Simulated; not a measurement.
# K2Se: band edges against volume, part 3 of 4

Aim: follow the gap, extrema and masses of K2Se with volume. The cell was relaxed beforehand at this level; its volume lies 8.4 % under that of the starting entry.

DFT LDA, scalar-relativistic, plane waves, PAW.

So far, gap on the ground-state mesh (eV): step 2 (tight relaxation) 2.07; step 3 (another volume, V/V0 1.06) 1.95; step 5 (effective masses, V/V0 1.06) 1.95; step 8 (effective masses, V/V0 1.03) 2.01; step 10 (bands over the whole zone, V/V0 0.97) 2.14.

### Step 11. Curvature at the band edges, V/V0 0.97

input.yaml reads:

```yaml
crystal:
  lattice:
    - [0.0, 3.689674575, 3.689674575]
    - [3.689674575, 0.0, 3.689674575]
    - [3.689674575, 3.689674575, 0.0]
  atoms:
    - { symbol: K, position: [0.25, 0.25, 0.25] }
    - { symbol: K, position: [0.75, 0.75, 0.75] }
    - { symbol: Se, position: [0.0, 0.0, 0.0] }
kpoints:
  mp_grid: { grid: [6, 6, 6] }
hamiltonian:
  xc: lda
scf:
  occupations: { method: gaussian, width: 0.01 }
  n_extra_bands: 9
output:
  eigenvalues: true
  eigenstates:
    kpoints:
      - [0.0, 0.0, 0.0]
      - [0.0, 0.00469784, 0.00469784]
      - [0.00469784, 0.0, 0.00469784]
      - [0.00469784, 0.00469784, 0.0]
      - [0.003321874, 0.003321874, 0.006643748]
      - [-0.003321874, 0.003321874, 0.0]
      - [0.003321874, 0.006643748, 0.003321874]
      - [-0.003321874, 0.0, 0.003321874]
      [... 98 more points cut here ...]
checkpoint:
  read: start.run
  write: ck
  compress: false
  write_wavefunctions: false
  write_every: 100000
```

Command:

```bash
dft run input.yaml --threads 4 --pin off --max-ram 8192MiB --backend cpu --events-out ev --progress --plain --runs-dir out
```

Numbers of over 12 decimals in the logs are rounded to 6 here.

Output:

```text
[...]
Crystal: 3 atoms, lattice volume = 100.460 Å³
Basis set: ecut = 420 eV, 1989 PW (Γ)
Bands: 26, of which v1, the nominal top of the filled ones, is band 17 counted from 1 (16 counted from 0)
Symmetry: 48 space group operations
[...]
k-points: 16 of 216
[...]
--- Band table (eV; the first three rows and the last of 16) ---
  k-point 0: bands = [... 13 lower, -6.8519, 3.0905, 3.0905, 3.0905, 5.4874, 8.4978, 8.4978, 10.8881, ... 5 higher]
  k-point 1: bands = [... 13 lower, -6.7710, 2.8626, 3.1327, 3.1327, 6.1227, 8.5407, 8.5407, 10.1928, ... 5 higher]
  k-point 2: bands = [... 13 lower, -6.6257, 2.6259, 3.2182, 3.2182, 7.2172, 8.7094, 8.7094, 9.1007, ... 5 higher]
  k-point 15: bands = [... 13 lower, -6.5004, 2.6267, 3.0972, 3.3363, 6.6931, 8.5969, 9.3579, 9.9764, ... 5 higher]
[key lines of the parts left out:]
SCF converged after 2 iterations
Free energy (F): -8379.173653 eV
Fermi energy:    4.419771 eV
```

Elapsed: 2.9 s, on 4 threads of Arm Neoverse V1, shared host; peak memory 0.39 GiB.

Principal masses from central differences at 0.008 and 0.03 1/Å; none where several bands meet, where no mass tensor could be fitted or where the gap at the point is too small for a parabola. Band extrema:

| band | point | k1 | k2 | k3 | valleys in the zone | degeneracy | E - E_VBM (eV) | direct gap there (eV) | m1 (m_e) | m2 (m_e) | m3 (m_e) | DOS mass of one valley (m_e) | conductivity mass (m_e) | non-parabolicity (1/eV) |
| --- | --- | --- | --- | --- | --- | --- | --- | --- | --- | --- | --- | --- | --- | --- |
| conduction | Γ | 0 | 0 | 0 | 1 | 1 | 2.135 | 2.397 | 0.301 | 0.301 | 0.301 | 0.301 | 0.301 | - |
| valence | X | 0 | -0.5 | -0.5 | 3 | 2 | 0 | 3.17 | - | - | - | - | - | - |

At V/V0 = 0.97 the gap is 2.14 eV, from X to Γ, against 2.01 eV (X to Γ) at 1.03.

### Step 12. Another volume, V/V0 0.94

The next volume of the series.

The cell differs from the one that the last finished run ended in (a 5.218 → 5.164 Å, b 5.218 → 5.164 Å, c 5.218 → 5.164 Å).

input.yaml reads:

```yaml
crystal:
  lattice:
    - [0.0, 3.6512376697, 3.6512376697]
    - [3.6512376697, 0.0, 3.6512376697]
    - [3.6512376697, 3.6512376697, 0.0]
  atoms:
    - { symbol: K, position: [0.25, 0.25, 0.25] }
    - { symbol: K, position: [0.75, 0.75, 0.75] }
    - { symbol: Se, position: [0.0, 0.0, 0.0] }
kpoints:
  mp_grid: { grid: [6, 6, 6] }
hamiltonian:
  xc: lda
scf:
  occupations: { method: gaussian, width: 0.02 }
output:
  forces: true
  stress: true
  eigenvalues: true
```

Output:

```text
[...]
Crystal: 3 atoms, lattice volume = 97.353 Å³
Basis set: ecut = 420 eV, 1917 PW (Γ)
Bands: 21, of which v1, the nominal top of the filled ones, is band 17 counted from 1 (16 counted from 0)
Symmetry: 48 space group operations
[...]
k-points: 16 of 216
[...]
P = ⅓ Tr σ = 1.4503 GPa (14.503 kbar)
--- Band table (eV; the first three rows and the last of 16) ---
  k-point 0: bands = [... 13 lower, -6.6387, 3.2988, 3.2988, 3.2988, 5.8001, 8.7314, 8.7314, 11.2375]
  k-point 1: bands = [... 13 lower, -6.5449, 3.0734, 3.3460, 3.3460, 6.4494, 8.7827, 8.7827, 10.5166]
  k-point 2: bands = [... 13 lower, -6.3794, 2.8443, 3.4421, 3.4421, 7.5574, 8.9710, 8.9710, 9.4381]
  k-point 15: bands = [... 13 lower, -6.2416, 2.8426, 3.3342, 3.5846, 6.9256, 8.8955, 9.6642, 10.2891]
[key lines of the parts left out:]
SCF converged after 6 iterations
Free energy (F): -8379.153383 eV
Fermi energy:    4.700255 eV
```

Elapsed: 0.68 s, on 4 threads; peak memory 0.34 GiB.

The run ends at a pressure of 1.45 GPa.

### Step 13. Bands over the whole zone, V/V0 0.94

input.yaml, the sections that differ from step 12:

```yaml
kpoints:
  mp_grid: { grid: [6, 6, 6] }
  band_path:
    path:
      - [[0.0, 0.0, 0.0], [0.5, 0.0, 0.5], [0.625, 0.25, 0.625]]
      - [[0.375, 0.375, 0.75], [0.0, 0.0, 0.0], [0.5, 0.5, 0.5], [0.5, 0.25, 0.75], [0.5, 0.0, 0.5]]
    npoints: 8
scf:
  occupations: { method: gaussian, width: 0.01 }
  n_extra_bands: 9
output:
  eigenvalues: true
  boltztrap: { nscf_kmesh: [10, 10, 10] }
checkpoint:
  read: start.run
  write: ck
  compress: false
  write_wavefunctions: false
  write_every: 100000
# crystal, hamiltonian: as in step 12
```

Output:

```text
[...]
Crystal: 3 atoms, lattice volume = 97.353 Å³
Basis set: ecut = 420 eV, 1917 PW (Γ)
Bands: 26, of which v1, the nominal top of the filled ones, is band 17 counted from 1 (16 counted from 0)
Symmetry: 48 space group operations
[...]
k-points: 16 of 216
[...]
--- Band table (eV; the first three rows and the last of 16) ---
  k-point 0: bands = [... 13 lower, -6.6388, 3.2987, 3.2987, 3.2987, 5.8001, 8.7314, 8.7314, 11.2375, ... 5 higher]
  k-point 1: bands = [... 13 lower, -6.5450, 3.0733, 3.3459, 3.3459, 6.4494, 8.7827, 8.7827, 10.5166, ... 5 higher]
  k-point 2: bands = [... 13 lower, -6.3796, 2.8442, 3.4419, 3.4419, 7.5574, 8.9710, 8.9710, 9.4381, ... 5 higher]
  k-point 15: bands = [... 13 lower, -6.2417, 2.8425, 3.3341, 3.5845, 6.9256, 8.8955, 9.6642, 10.2891, ... 5 higher]
[key lines of the parts left out:]
SCF converged after 2 iterations
Free energy (F): -8379.153383 eV
Fermi energy:    4.700070 eV
```

It took 2.2 s on 4 threads; peak memory 0.34 GiB; 7.6 s of CPU time.

### Step 14. Effective masses, V/V0 0.94

input.yaml, the sections that differ from step 13:

```yaml
kpoints:
  mp_grid: { grid: [6, 6, 6] }
output:
  eigenvalues: true
  eigenstates:
    kpoints:
      - [0.0, 0.0, 0.0]
      - [0.0, 0.0046489, 0.0046489]
      - [0.0046489, 0.0, 0.0046489]
      - [0.0046489, 0.0046489, 0.0]
      - [0.003287269, 0.003287269, 0.006574538]
      - [-0.003287269, 0.003287269, 0.0]
      - [0.003287269, 0.006574538, 0.003287269]
      - [-0.003287269, 0.0, 0.003287269]
      [... 151 more points cut here ...]
# crystal, hamiltonian, scf, checkpoint: as in step 13
```

Output:

```text
[...]
Crystal: 3 atoms, lattice volume = 97.353 Å³
Basis set: ecut = 420 eV, 1917 PW (Γ)
Bands: 26, of which v1, the nominal top of the filled ones, is band 17 counted from 1 (16 counted from 0)
Symmetry: 48 space group operations
[...]
k-points: 16 of 216
[...]
--- Band table (eV; the first three rows and the last of 16) ---
  k-point 0: bands = [... 13 lower, -6.6388, 3.2987, 3.2987, 3.2987, 5.8001, 8.7314, 8.7314, 11.2375, ... 5 higher]
  k-point 1: bands = [... 13 lower, -6.5450, 3.0733, 3.3459, 3.3459, 6.4494, 8.7827, 8.7827, 10.5166, ... 5 higher]
  k-point 2: bands = [... 13 lower, -6.3796, 2.8442, 3.4419, 3.4419, 7.5574, 8.9710, 8.9710, 9.4381, ... 5 higher]
  k-point 15: bands = [... 13 lower, -6.2417, 2.8425, 3.3341, 3.5845, 6.9256, 8.8955, 9.6642, 10.2891, ... 5 higher]
[key lines of the parts left out:]
SCF converged after 2 iterations
Free energy (F): -8379.153383 eV
Fermi energy:    4.700070 eV
```

Elapsed: 4 s, on 4 threads; peak memory 0.44 GiB; 15 s of CPU time.

At V/V0 = 0.94 the gap is 2.20 eV, from X to Γ, against 2.14 eV (X to Γ) at 0.97.

### Step 15. Another volume, V/V0 0.9

The next volume of the series.

The cell differs from the one that the last finished run ended in (a 5.164 → 5.089 Å, b 5.164 → 5.089 Å, c 5.164 → 5.089 Å).

input.yaml reads:

```yaml
crystal:
  lattice:
    - [0.0, 3.5986945705, 3.5986945705]
    - [3.5986945705, 0.0, 3.5986945705]
    - [3.5986945705, 3.5986945705, 0.0]
  atoms:
    - { symbol: K, position: [0.25, 0.25, 0.25] }
    - { symbol: K, position: [0.75, 0.75, 0.75] }
    - { symbol: Se, position: [0.0, 0.0, 0.0] }
kpoints:
  mp_grid: { grid: [6, 6, 6] }
hamiltonian:
  xc: lda
scf:
  occupations: { method: gaussian, width: 0.02 }
output:
  forces: true
  stress: true
  eigenvalues: true
```

Output:

```text
[...]
Crystal: 3 atoms, lattice volume = 93.211 Å³
Basis set: ecut = 420 eV, 1837 PW (Γ)
Bands: 21, of which v1, the nominal top of the filled ones, is band 17 counted from 1 (16 counted from 0)
Symmetry: 48 space group operations
[...]
k-points: 16 of 216
[...]
P = ⅓ Tr σ = 2.7257 GPa (27.257 kbar)
--- Band table (eV; the first three rows and the last of 16) ---
  k-point 0: bands = [... 13 lower, -6.3308, 3.5989, 3.5989, 3.5989, 6.2515, 9.0642, 9.0642, 11.7394]
  k-point 1: bands = [... 13 lower, -6.2159, 3.3782, 3.6537, 3.6537, 6.9203, 9.1279, 9.1279, 10.9797]
  k-point 2: bands = [... 13 lower, -6.0189, 3.1623, 3.7659, 3.7659, 8.0433, 9.3446, 9.3446, 9.9242]
  k-point 15: bands = [... 13 lower, -5.8632, 3.1569, 3.6795, 3.9464, 7.2584, 9.3209, 10.0936, 10.7308]
[key lines of the parts left out:]
SCF converged after 6 iterations
Free energy (F): -8379.100004 eV
Fermi energy:    5.106530 eV
```

It took 0.68 s on 4 threads; peak memory 0.34 GiB.

The run ends at a pressure of 2.73 GPa.

### Step 16. Bands over the whole zone, V/V0 0.9

input.yaml, the sections that differ from step 15:

```yaml
kpoints:
  mp_grid: { grid: [6, 6, 6] }
  band_path:
    path:
      - [[0.0, 0.0, 0.0], [0.5, 0.0, 0.5], [0.625, 0.25, 0.625]]
      - [[0.375, 0.375, 0.75], [0.0, 0.0, 0.0], [0.5, 0.5, 0.5], [0.5, 0.25, 0.75], [0.5, 0.0, 0.5]]
    npoints: 8
scf:
  occupations: { method: gaussian, width: 0.01 }
  n_extra_bands: 9
output:
  eigenvalues: true
  boltztrap: { nscf_kmesh: [10, 10, 10] }
checkpoint:
  read: start.run
  write: ck
  compress: false
  write_wavefunctions: false
  write_every: 100000
# crystal, hamiltonian: as in step 15
```

Output:

```text
[...]
Crystal: 3 atoms, lattice volume = 93.211 Å³
Basis set: ecut = 420 eV, 1837 PW (Γ)
Bands: 26, of which v1, the nominal top of the filled ones, is band 17 counted from 1 (16 counted from 0)
Symmetry: 48 space group operations
[...]
k-points: 16 of 216
[...]
--- Band table (eV; the first three rows and the last of 16) ---
  k-point 0: bands = [... 13 lower, -6.3309, 3.5988, 3.5988, 3.5988, 6.2515, 9.0642, 9.0642, 11.7394, ... 5 higher]
  k-point 1: bands = [... 13 lower, -6.2160, 3.3782, 3.6536, 3.6536, 6.9203, 9.1279, 9.1279, 10.9797, ... 5 higher]
  k-point 2: bands = [... 13 lower, -6.0189, 3.1623, 3.7659, 3.7659, 8.0433, 9.3446, 9.3446, 9.9242, ... 5 higher]
  k-point 15: bands = [... 13 lower, -5.8632, 3.1568, 3.6794, 3.9463, 7.2584, 9.3209, 10.0936, 10.7308, ... 5 higher]
[key lines of the parts left out:]
SCF converged after 2 iterations
Free energy (F): -8379.100004 eV
Fermi energy:    5.106387 eV
```

Run time: 2.1 s. Hardware: 4 threads; peak memory 0.34 GiB.

Electronic bands along the path, in eV, zero at the Fermi level of the run; v1 is the highest filled band, c1 the lowest empty one:

| point | v3 | v2 | v1 | c1 | c2 | c3 | c4 |
| --- | --- | --- | --- | --- | --- | --- | --- |
| Γ | -1.51 | -1.51 | -1.51 | 1.15 | 3.96 | 3.96 | 6.63 |
| halfway | -2.02 | -1.32 | -1.32 | 2.58 | 3.68 | 4.45 | 5.25 |
| X | -2.20 | -1.15 | -1.15 | 1.99 | 3.88 | 5.18 | 6.18 |
| halfway | -2.12 | -1.23 | -1.15 | 2.05 | 3.98 | 5.22 | 5.84 |
| U | -1.93 | -1.44 | -1.18 | 2.24 | 4.18 | 5.37 | 5.39 |
| jump to K | -1.93 | -1.44 | -1.18 | 2.24 | 4.18 | 5.37 | 5.39 |
| halfway | -1.89 | -1.41 | -1.37 | 2.76 | 4.01 | 4.12 | 5.56 |
| Γ | -1.51 | -1.51 | -1.51 | 1.15 | 3.96 | 3.96 | 6.63 |
| halfway | -1.86 | -1.40 | -1.40 | 2.40 | 4.11 | 4.11 | 5.37 |
| L | -1.99 | -1.28 | -1.28 | 3.62 | 3.92 | 4.42 | 4.42 |
| halfway | -1.84 | -1.50 | -1.23 | 2.70 | 4.39 | 4.78 | 4.83 |
| W | -1.69 | -1.69 | -1.17 | 2.21 | 4.58 | 4.58 | 5.42 |
| halfway | -2.05 | -1.31 | -1.16 | 2.09 | 4.08 | 5.14 | 5.79 |
| X | -2.20 | -1.15 | -1.15 | 1.99 | 3.88 | 5.18 | 6.18 |

The electronic bands as a text plot (rows in eV, shown from -2.2 to 6.0 only):

```
    5.8 |    +     ++  ++   +++++++        +         ++     ++++
    5.5 |                ++++++++           +            ++++
    5.1 |     ++   ++++++                    ++        ++    ++++
    4.8 |       +++        +                        +++++  ++
    4.4 |     ++           +++++               ++++++ +++++++
    4.1 |+++++  +++++  ++++   +++++++++++++++++ + ++++       +++
    3.8 |  +++++     ++                          +              +
    3.4 |                                       + ++
    3.1 |                                      +    ++
    2.7 |     ++            +++++            ++       +
    2.4 |       +++       ++     ++         +          +++
    2.1 |    +     +++++++                 +              +++++++
    1.7 |  ++                      ++    ++
    1.4 | +                          +  +
    1.0 |+                            ++
    0.7 |
    0.4 |
    0.0 |
   -0.3 |
   -0.7 |
   -1.0 |          *******                               ********
   -1.3 |**********    **********************************   ****
   -1.7 | ***              ***   *****  ****          ******
   -2.0 |    **************   ***           **********      *****
         Γ           X  U|K            Γ         L        W     X
```

On this path the gap is indirect, 2.29 eV, with the valence top at X and the conduction bottom at Γ. The least direct gap is 2.65 eV.

### Step 17. Curvature at the band edges, V/V0 0.9

input.yaml, the sections that differ from step 16:

```yaml
kpoints:
  mp_grid: { grid: [6, 6, 6] }
output:
  eigenvalues: true
  eigenstates:
    kpoints:
      - [0.0, 0.0, 0.0]
      - [0.0, 0.004582, 0.004582]
      - [0.004582, 0.0, 0.004582]
      - [0.004582, 0.004582, 0.0]
      - [0.003239963, 0.003239963, 0.006479927]
      - [-0.003239963, 0.003239963, 0.0]
      - [0.003239963, 0.006479927, 0.003239963]
      - [-0.003239963, 0.0, 0.003239963]
      [... 151 more points cut here ...]
# crystal, hamiltonian, scf, checkpoint: as in step 16
```

Output:

```text
[...]
Crystal: 3 atoms, lattice volume = 93.211 Å³
Basis set: ecut = 420 eV, 1837 PW (Γ)
Bands: 26, of which v1, the nominal top of the filled ones, is band 17 counted from 1 (16 counted from 0)
Symmetry: 48 space group operations
[...]
k-points: 16 of 216
[...]
--- Band table (eV; the first three rows and the last of 16) ---
  k-point 0: bands = [... 13 lower, -6.3309, 3.5988, 3.5988, 3.5988, 6.2515, 9.0642, 9.0642, 11.7394, ... 5 higher]
  k-point 1: bands = [... 13 lower, -6.2160, 3.3782, 3.6536, 3.6536, 6.9203, 9.1279, 9.1279, 10.9797, ... 5 higher]
  k-point 2: bands = [... 13 lower, -6.0189, 3.1623, 3.7659, 3.7659, 8.0433, 9.3446, 9.3446, 9.9242, ... 5 higher]
  k-point 15: bands = [... 13 lower, -5.8632, 3.1568, 3.6794, 3.9463, 7.2584, 9.3209, 10.0936, 10.7308, ... 5 higher]
[key lines of the parts left out:]
SCF converged after 2 iterations
Free energy (F): -8379.100004 eV
Fermi energy:    5.106387 eV
```

Run time: 4 s. Hardware: 4 threads; peak memory 0.43 GiB.

Principal masses from central differences at 0.008 and 0.03 1/Å; none where several bands meet, where no mass tensor could be fitted or where the gap at the point is too small for a parabola. Band extrema:

| band | point | k1 | k2 | k3 | valleys in the zone | degeneracy | E - E_VBM (eV) | direct gap there (eV) | m1 (m_e) | m2 (m_e) | m3 (m_e) | DOS mass of one valley (m_e) | conductivity mass (m_e) | non-parabolicity (1/eV) |
| --- | --- | --- | --- | --- | --- | --- | --- | --- | --- | --- | --- | --- | --- | --- |
| conduction | Γ | 0 | 0 | 0 | 1 | 1 | 2.29 | 2.653 | 0.303 | 0.303 | 0.303 | 0.303 | 0.303 | - |
| conduction | X | 0 | -0.5 | -0.5 | 3 | 1 | 3.132 | 3.132 | 0.613 | 1.45 | 1.45 | 1.09 | 0.996 | - |
| valence | X | 0 | -0.5 | -0.5 | 3 | 2 | 0 | 3.132 | - | - | - | - | - | - |

At V/V0 = 0.9 the gap is 2.29 eV, from X to Γ, against 2.20 eV (X to Γ) at 0.94.

(Continued in part 4 of 4.)

[Launcher and loader lines and one remark on files are left out of these logs.]

[Logs are printed without paths, hosts, clocks, repeated set-up lines and the standing remarks that a program may print on its own settings, such as how far it seeks lower states.]

[Hosts, paths, dates, database ids (printed as entryN), source tags and the programs' standing remarks are cut or masked in the printed files.]
